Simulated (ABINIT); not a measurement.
# Quasiparticle gap of AlPO4 (P6_3mc) in ABINIT

Wanted: ground state, empty states, screening and self-energy for AlPO4 (P6_3mc).

Method: LDA and many-body steps on it, plane waves, in ABINIT 10.8.3.

Most raw output is cut from this account.

**1. The structure**

Symmetry: P6_3mc, No. 186, hexagonal system. The conventional cell has a = 5.286 Å, b = 5.286 Å, c = 8.629 Å, α = 90.00°, β = 90.00°, γ = 120.00°. Nearest to Al lie 4 O at 1.72 Å. Nearest to P lie 4 O at 1.51 Å. Nearest to O lie 1 P at 1.51 Å and 1 Al at 1.72 Å. O has 1 P at 1.51 Å and 1 Al at 1.72 Å nearest. Farther neighbours and most contacts between anions are not listed.

The cell and positions are those that the Materials Project relaxed with its own functionals (PBE, PBE+U or r2SCAN), kept fixed.

**2. Ground state**

This step: ABINIT 10.8.3; DFT, LDA, plane waves, norm-conserving pseudopotentials.

The ground-state density comes first.

Input file run.abi:

```
acell 3*1.0 Angstrom
rprim 
  5.286038595291 -0.000000000023 0.000000000000
  -2.643019297626 4.577843708919 0.000000000000
  0.000000000000 0.000000000000 8.629421130000
ntypat 3
znucl 13 15 8
natom 12
typat 1 1 2 2 3 3 3 3 3 3 3 3
xred 
  0.333333333333 0.666666666667 0.061953480000
  0.666666666667 0.333333333333 0.561953480000
  0.666666666667 0.333333333333 0.936991050000
  0.333333333333 0.666666666667 0.436991050000
  0.021461586667 0.510730793333 0.495434450000
  0.510730793333 0.021461586667 0.995434450000
  0.978538413333 0.489269206667 0.995434450000
  0.333333333333 0.666666666667 0.261550200000
  0.666666666667 0.333333333333 0.761550200000
  0.489269206667 0.510730793333 0.495434450000
  0.489269206667 0.978538413333 0.495434450000
  0.510730793333 0.489269206667 0.995434450000
pp_dirpath "pseudos"
pseudos "Al.upf, P.upf, O.upf"
ecut 36
ngkpt 3 3 2
nshiftk 1
shiftk 0 0 0
kptopt 1
chksymbreak 0
nband 42
occopt 1
tolvrs 1e-08
nstep 60
prtwf 0
optforces 0
optstress 0
indata_prefix "in"
outdata_prefix "out"
tmpdata_prefix "tmp"
```

Command:

```console
$ OMP_NUM_THREADS=1 mpirun -n 6 abinit run.abi > log
```

Elapsed: 45 s, on 6 MPI ranks of Arm Neoverse V1, shared host; peak memory 0.78 GiB.

This step gave:

| Property | Result |
| --- | --- |
| total energy | -4115.5767 eV |
| gap | 5.343 eV |
| k of the valence top | 0, 0, 0 |
| k of the conduction bottom | 0, 0, 0 |
| least direct gap | 5.343 eV |

The gap is direct, at Γ.

**3. Bands along the symmetry lines**

The cheap functional maps the bands first; the places of the edges decide which points the dearer methods must see.

run.abi, as its differences from that of step 2:

```diff
@@ -25,14 +25,53 @@
 ecut 36
-ngkpt 3 3 2
-nshiftk 1
-shiftk 0 0 0
-kptopt 1
-chksymbreak 0
-nband 42
-occopt 1
-tolvrs 1e-08
-nstep 60
+iscf -2
+irdden 1
+kptopt 0
+nkpt 39
+kpt 
+  0.00000000 0.00000000 0.00000000
+  0.12500000 0.00000000 0.00000000
+  0.25000000 0.00000000 0.00000000
+  0.37500000 0.00000000 0.00000000
+  0.50000000 0.00000000 0.00000000
+  0.45833333 0.08333333 0.00000000
+  0.41666666 0.16666666 0.00000000
+  0.37500000 0.25000000 0.00000000
+  0.33333333 0.33333333 0.00000000
+  0.25000000 0.25000000 0.00000000
+  0.16666666 0.16666666 0.00000000
+  0.08333333 0.08333333 0.00000000
+  0.00000000 0.00000000 0.00000000
+  0.00000000 0.00000000 0.12500000
+  0.00000000 0.00000000 0.25000000
+  0.00000000 0.00000000 0.37500000
+  0.00000000 0.00000000 0.50000000
+  0.12500000 0.00000000 0.50000000
+  0.25000000 0.00000000 0.50000000
+  0.37500000 0.00000000 0.50000000
+  0.50000000 0.00000000 0.50000000
+  0.45833333 0.08333333 0.50000000
+  0.41666666 0.16666666 0.50000000
+  0.37500000 0.25000000 0.50000000
+  0.33333333 0.33333333 0.50000000
+  0.25000000 0.25000000 0.50000000
+  0.16666666 0.16666666 0.50000000
+  0.08333333 0.08333333 0.50000000
+  0.00000000 0.00000000 0.50000000
+  0.50000000 0.00000000 0.50000000
+  0.50000000 0.00000000 0.37500000
+  0.50000000 0.00000000 0.25000000
+  0.50000000 0.00000000 0.12500000
+  0.50000000 0.00000000 0.00000000
+  0.33333333 0.33333333 0.50000000
+  0.33333333 0.33333333 0.37500000
+  0.33333333 0.33333333 0.25000000
+  0.33333333 0.33333333 0.12500000
+  0.33333333 0.33333333 0.00000000
+istwfk *1
+nband 47
+nbdbuf 10
+tolwfr 1e-07
+nstep 50
 prtwf 0
-optforces 0
-optstress 0
+prtvol 0
 indata_prefix "in"
```

Command:

```console
$ OMP_NUM_THREADS=1 mpirun -n 8 abinit run.abi > log
```

Elapsed: 95 s, on 8 MPI ranks; peak memory 1.1 GiB; 13 min of CPU time.

Numbers from this step:

* gap: 5.343 eV
* k of the valence top: 0, 0, 0
* k of the conduction bottom: 0, 0, 0
* least direct gap: 5.343 eV

The gap is 5.343 eV, as in the run before at this level.

The electronic bands at the labelled points (eV, zero at the top of the highest filled band):

| point | band 29 | band 30 | band 31 | band 32 | band 33 | band 34 | band 35 | band 36 |
| --- | --- | --- | --- | --- | --- | --- | --- | --- |
| Γ | -0.02 | -0.02 | -0.01 | 0.00 | 5.34 | 7.45 | 7.80 | 8.18 |
| halfway | -0.37 | -0.33 | -0.30 | -0.02 | 6.00 | 7.98 | 8.18 | 8.57 |
| M | -0.83 | -0.71 | -0.58 | -0.01 | 7.47 | 7.48 | 8.35 | 8.78 |
| halfway | -0.84 | -0.73 | -0.62 | -0.10 | 7.60 | 7.71 | 8.39 | 9.02 |
| K | -0.90 | -0.68 | -0.68 | -0.19 | 7.87 | 8.27 | 8.27 | 8.43 |
| halfway | -0.53 | -0.44 | -0.26 | -0.08 | 6.20 | 8.07 | 8.39 | 8.62 |
| Γ | -0.02 | -0.02 | -0.01 | 0.00 | 5.34 | 7.45 | 7.80 | 8.18 |
| halfway | -0.13 | -0.13 | 0.00 | 0.00 | 5.54 | 6.79 | 8.24 | 8.26 |
| A | -0.40 | -0.40 | 0.00 | 0.00 | 6.06 | 6.06 | 8.34 | 8.34 |
| halfway | -0.52 | -0.52 | -0.25 | -0.25 | 6.63 | 6.63 | 8.63 | 8.63 |
| L | -0.70 | -0.70 | -0.31 | -0.31 | 7.66 | 7.66 | 8.07 | 8.07 |
| halfway | -0.66 | -0.66 | -0.41 | -0.41 | 7.82 | 7.82 | 8.19 | 8.19 |
| H | -0.61 | -0.61 | -0.51 | -0.51 | 8.09 | 8.09 | 8.36 | 8.36 |
| halfway | -0.49 | -0.49 | -0.33 | -0.33 | 6.80 | 6.80 | 8.70 | 8.70 |
| A | -0.40 | -0.40 | 0.00 | 0.00 | 6.06 | 6.06 | 8.34 | 8.34 |
| jump to L | -0.70 | -0.70 | -0.31 | -0.31 | 7.66 | 7.66 | 8.07 | 8.07 |
| halfway | -0.82 | -0.68 | -0.51 | -0.10 | 7.53 | 7.57 | 8.17 | 8.44 |
| M | -0.83 | -0.71 | -0.58 | -0.01 | 7.47 | 7.48 | 8.35 | 8.78 |
| jump to H | -0.61 | -0.61 | -0.51 | -0.51 | 8.09 | 8.09 | 8.36 | 8.36 |
| halfway | -0.77 | -0.65 | -0.65 | -0.28 | 7.93 | 8.30 | 8.30 | 8.31 |
| K | -0.90 | -0.68 | -0.68 | -0.19 | 7.87 | 8.27 | 8.27 | 8.43 |

**4. Empty states on the mesh, 3×3×2 mesh, 533 bands**

The sums over transitions need many empty states on a uniform mesh; this step solves for them.

Input file run.abi:

```
acell 3*1.0 Angstrom
rprim 
  5.286038595291 -0.000000000023 0.000000000000
  -2.643019297626 4.577843708919 0.000000000000
  0.000000000000 0.000000000000 8.629421130000
ntypat 3
znucl 13 15 8
natom 12
typat 1 1 2 2 3 3 3 3 3 3 3 3
xred 
  0.333333333333 0.666666666667 0.061953480000
  0.666666666667 0.333333333333 0.561953480000
  0.666666666667 0.333333333333 0.936991050000
  0.333333333333 0.666666666667 0.436991050000
  0.021461586667 0.510730793333 0.495434450000
  0.510730793333 0.021461586667 0.995434450000
  0.978538413333 0.489269206667 0.995434450000
  0.333333333333 0.666666666667 0.261550200000
  0.666666666667 0.333333333333 0.761550200000
  0.489269206667 0.510730793333 0.495434450000
  0.489269206667 0.978538413333 0.495434450000
  0.510730793333 0.489269206667 0.995434450000
pp_dirpath "pseudos"
pseudos "Al.upf, P.upf, O.upf"
ecut 36
ngkpt 3 3 2
nshiftk 1
shiftk 0 0 0
kptopt 1
chksymbreak 0
iscf -2
irdden 1
istwfk *1
nband 533
nbdbuf 48
tolwfr 1e-09
nstep 60
prtvol 0
indata_prefix "in"
outdata_prefix "out"
tmpdata_prefix "tmp"
```

Command:

```console
$ OMP_NUM_THREADS=1 mpirun -n 6 abinit run.abi > log
```

Run time: 14 min. Hardware: 6 MPI ranks; peak memory 1.7 GiB; 83 min of CPU time.

Numbers from this step:

* gap: 5.343 eV
* k of the valence top: 0, 0, 0
* k of the conduction bottom: 0, 0, 0
* least direct gap: 5.343 eV
* k points computed: 6
* lowest point of the top converged band, above the valence top: 94.0341 eV

On this mesh the gap is 5.343 eV.

**5. Screening, 3×3×2 mesh, 485 bands, screening to 201.4 eV**

The RPA dielectric matrix is built and inverted for each q.

This step: RPA screening on LDA, plane waves, norm-conserving pseudopotentials.

run.abi, as its differences from that of step 4:

```diff
@@ -30,10 +30,11 @@
 chksymbreak 0
-iscf -2
-irdden 1
 istwfk *1
-nband 533
-nbdbuf 48
-tolwfr 1e-09
-nstep 60
-prtvol 0
+occopt 1
+irdwfk 1
+optdriver 3
+nband 485
+ecuteps 7.4
+inclvkb 2
+awtr 1
+symchi 1
 indata_prefix "in"
```

Command:

```console
$ OMP_NUM_THREADS=1 mpirun -n 8 abinit run.abi > log
```

Wall time 16 min (8 MPI ranks); peak memory 8.9 GiB.

Numbers from this step:

```
ε∞ with local fields, on this mesh, along the program's q direction : 1.947
the same without local fields                                       : 2.142
plasma frequency                                                    : 20.56 eV
plane waves in the screening matrix                                 : 1351
```

Local fields lower ε∞ by 9 %. On a Γ-centred mesh this coarse the value itself is usually too large, while a short band sum pulls it down.

**6. Self-energy, 3×3×2 mesh, 485 bands, screening to 201.4 eV**

The self-energy is evaluated for the states that the input lists, and the levels follow from it, in one-shot runs by the linearised quasiparticle equation.

This step: G0W0 on LDA, plane waves, norm-conserving pseudopotentials.

run.abi, as its differences from that of step 5:

```diff
@@ -33,8 +33,17 @@
 irdwfk 1
-optdriver 3
+optdriver 4
 nband 485
+gwcalctyp 0
+ecutsigx 36
+symsigma 1
+nkptgw 2
+kptgw 
+  0.0000000000 0.0000000000 0.0000000000
+  0.0000000000 0.0000000000 0.5000000000
+bdgw 
+  31 34
+  31 34
 ecuteps 7.4
-inclvkb 2
-awtr 1
-symchi 1
+irdscr 1
+ppmodel 1
 indata_prefix "in"
```

Wall time 4.2 min (8 MPI ranks); peak memory 11 GiB.

This step gave:

```yaml
g0w0_gap_on_the_points_computed: 8.484 eV
starting_gap_on_the_mesh: 5.343 eV
k_of_the_valence_top: 0, 0, 0
k_of_the_conduction_bottom: 0, 0, 0
z_at_the_valence_top: 0.814
z_at_the_conduction_bottom: 0.891
least_direct_g0w0_gap_on_the_computed_points: 8.484 eV
```

The gap on the mesh goes from 5.34 eV to 8.48 eV, a correction of +3.14 eV.

Limits: finite bands, cutoff and mesh; coarse k mesh. v1 is the top filled band, c1 the lowest empty one. Levels before and after the correction, in eV, zero at the valence-band top of each column:

|  | conduction bottom | valence top |
| --- | --- | --- |
| Kohn-Sham | 5.34 | 0.00 |
| G0W0 | 8.48 | 0.00 |

|  | level | energy (eV) |
| --- | --- | --- |
| Kohn-Sham | Γ v2 | -0.006 |
| Kohn-Sham | Γ v1 | 0.000 |
| Kohn-Sham | Γ c1 | 5.343 |
| Kohn-Sham | Γ c2 | 7.451 |
| G0W0 | Γ v2 | -0.008 |
| G0W0 | Γ v1 | 0.000 |
| G0W0 | Γ c1 | 8.484 |
| G0W0 | Γ c2 | 10.929 |

**7. Where the time went**

Times are wall times on the hardware named with each run, good to a factor of about two.

| step | time | share | memory (GiB) |
| --- | --- | --- | --- |
| ground state | 45 s | 2 % | 0.78 |
| bands along the symmetry lines | 95 s | 4 % | 1.1 |
| empty states on the mesh | 14 min | 38 % | 1.7 |
| screening | 16 min | 44 % | 8.9 |
| self-energy | 4.2 min | 12 % | 11 |

**8. Outcome**

```
LDA gap              : 5.34 eV, direct
G0W0 gap on the mesh : 8.48 eV
GW settings          : 3×3×2 mesh, 485 bands, screening to 201.4 eV, Godby-Needs plasmon pole
known limits         : not at the basis limit; coarse k mesh
```

G0W0 moves the gap on the mesh from 5.34 eV to 8.48 eV (+3.14 eV), with Z of 0.81 and 0.89 at the edges. Local fields lower the RPA ε∞ on this mesh from 2.14 to 1.95; a Γ-centred mesh this coarse tends to raise both, most where the direct gap is narrow, while a short band sum lowers them. Only 2 of the mesh's irreducible points were corrected, so a valley elsewhere could overtake. Bands and cutoff are finite, so the gap is not at the basis limit. The miss can reach some tenths of an eV and take either sign; the mesh is an error of its own. In the G0W0 run levels were corrected at 2 k points alone, so a gap called «on the mesh» is the least over those, and an edge elsewhere would be missed. The 3×3×2 mesh is coarse for this cell, which bears on the long-range parts of exchange and screening.

[Paths, hosts, dates, memory and timing lines, banners, echoed tables and standing remarks are left out of the program output.]

[Logs are printed without paths, hosts, clocks, repeated set-up lines and the standing remarks that a program may print on its own settings, such as how far it seeks lower states.]

[Runs of the session that timed out or met a known fault of the program may be left out.]

[Hosts, paths, dates, database ids (printed as entryN), source tags and the programs' standing remarks are cut or masked in the printed files.]

[G0W0 gaps are taken among the corrected bands and points alone; a level outside them can change the order at an edge.]

[Where the unnamed code stands beside ABINIT at settings called matched, ABINIT's density can come from a denser mesh and the files from another edition; pairs whose starting gaps differed by over 0.03 eV were left out, so agreement reads better than it is.]
